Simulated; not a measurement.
Computed results, one entry a study.

```yaml
crystal:
  lattice:
    - [3.45811539, 0.0, 0.0]
    - [0.0, 7.7325810861, 0.0]
    - [0.0, 0.0, 21.7325810861]
  atoms:
    - { symbol: "Y", position: [1.0, 0.1966691865, 0.6690448841] }
    - { symbol: Cu, position: [0.5, 0.9278231381, 0.6271640416] }
    - { symbol: "Y", position: [1.0, 0.6227192283, 0.6031740645] }
    - { symbol: Cu, position: [0.5, 0.3262247246, 0.5793575085] }
    - { symbol: "Y", position: [1.0, 0.01943911, 0.535580592] }
    - { symbol: Cu, position: [0.5, 0.71943911, 0.5] }
    - { symbol: "Y", position: [1.0, 0.41943911, 0.464419408] }
    - { symbol: Cu, position: [0.5, 0.1126534954, 0.4206424915] }
    - { symbol: "Y", position: [1.0, 0.8161589917, 0.3968259355] }
    - { symbol: Cu, position: [0.5, 0.5110550819, 0.3728359584] }
    - { symbol: "Y", position: [1.0, 0.2422090335, 0.3309551159] }
kpoints:
  mp_grid: { grid: [12, 6, 1] }
scf:
  occupations: { method: fermi_dirac, width: 0.05 }
  n_extra_bands: 16
hamiltonian:
  xc: lda
  pseudopotentials: { kind: paw }
output:
  forces: true
  write_potential: true
  volumetric_format: []
  dos:
    projected: true
    de: 0.05
    e_range: [-30, 12]
    method: { smearing: { sigma: 0.15, scheme: gaussian } }
  eigenstates:
    kpoints:
      - [0.5, 0.0, 0.0]
      - [0.45833333, 0.0, 0.0]
      - [0.41666667, 0.0, 0.0]
      - [0.375, 0.0, 0.0]
      - [0.33333333, 0.0, 0.0]
      - [0.29166667, 0.0, 0.0]
      # [... 28 more points ...]
      - [0.5, 0.16666667, 0.0]
      - [0.5, 0.08333333, 0.0]
    e_range: [-8.0, 4.0]
    unfold:
      supercell_matrix: [[1, 0, 0], [0, 1, 0], [0, 0, 1]]
      layers:
        axis: 3
        edges: [0.1469, 0.431586, 0.431686, 0.568312, 0.568412, 0.853099]
# title: Angle-resolved view of the (210) face of CsCl-type YCu (slab Y6Cu5)
# method: DFT, LDA, plane-wave PAW, default files, scalar-relativistic
# program: unnamed code
# settings: cutoff 420 eV, 12×6×1 k-mesh, Fermi-Dirac occupations, smearing width 0.05 eV, photon energies (21.2, 40.8, 400, 1486.7, 9251.7) eV, gaussian fwhm 0.6 eV, lorentzian fwhm at zero 0.1 eV, lorentzian slope 0.03 eV per eV, sample temperature 77 K, light linear, analyser angle 10 deg from the beam (unpolarised) or the polarisation (linear), emission gaussian fwhm 0.5 eV, DOS method Gaussian, spectral half width 0.05 eV, supercell matrix ([1, 0, 0], [0, 1, 0], [0, 0, 1]), primitive lattice ([3.458115, 0.0, 0.0], [0.0, 7.732581, 0.0], [0.0, 0.0, 21.732581]) Å, paw, PAW set soft 2
# cost: 1 run, 23 s in all on 8 threads of Intel Xeon at 2.60GHz (Ice Lake), shared host (the runs of this entry)
# notes: The program’s warnings: xc potential rough in thin density. At 1486.7 eV the valence spectrum has its highest listed peak within 13 eV at 3.2 eV (Cu 3d), and the deeper Y 4p line at 22.9 eV is higher still (without the spin–orbit splitting that a measurement shows).
# work function: 3.28 eV
# Cu 3d centre of the filled part above −10 eV, from the plotted curve, middle: -3.15 eV
# Y 4d centre of the filled part above −10 eV, from the plotted curve, middle: -2.02 eV
# Y 4d centre of the filled part above −10 eV, from the plotted curve, layer 1: -1.51 eV
# Y 4d centre of the filled part above −10 eV, from the plotted curve, layer 3: -1.68 eV
```

[Logs are printed without paths, hosts, clocks, repeated set-up lines and the standing remarks that a program may print on its own settings, such as how far it seeks lower states.]

[Hosts, paths, dates, database ids (printed as entryN), source tags and the programs' standing remarks are cut or masked in the printed files.]

[Maps of the electrostatic potential energy from the program leave out the sawtooth potential of an applied field or a dipole correction, so their vacuum need not be flat; work functions include it.]
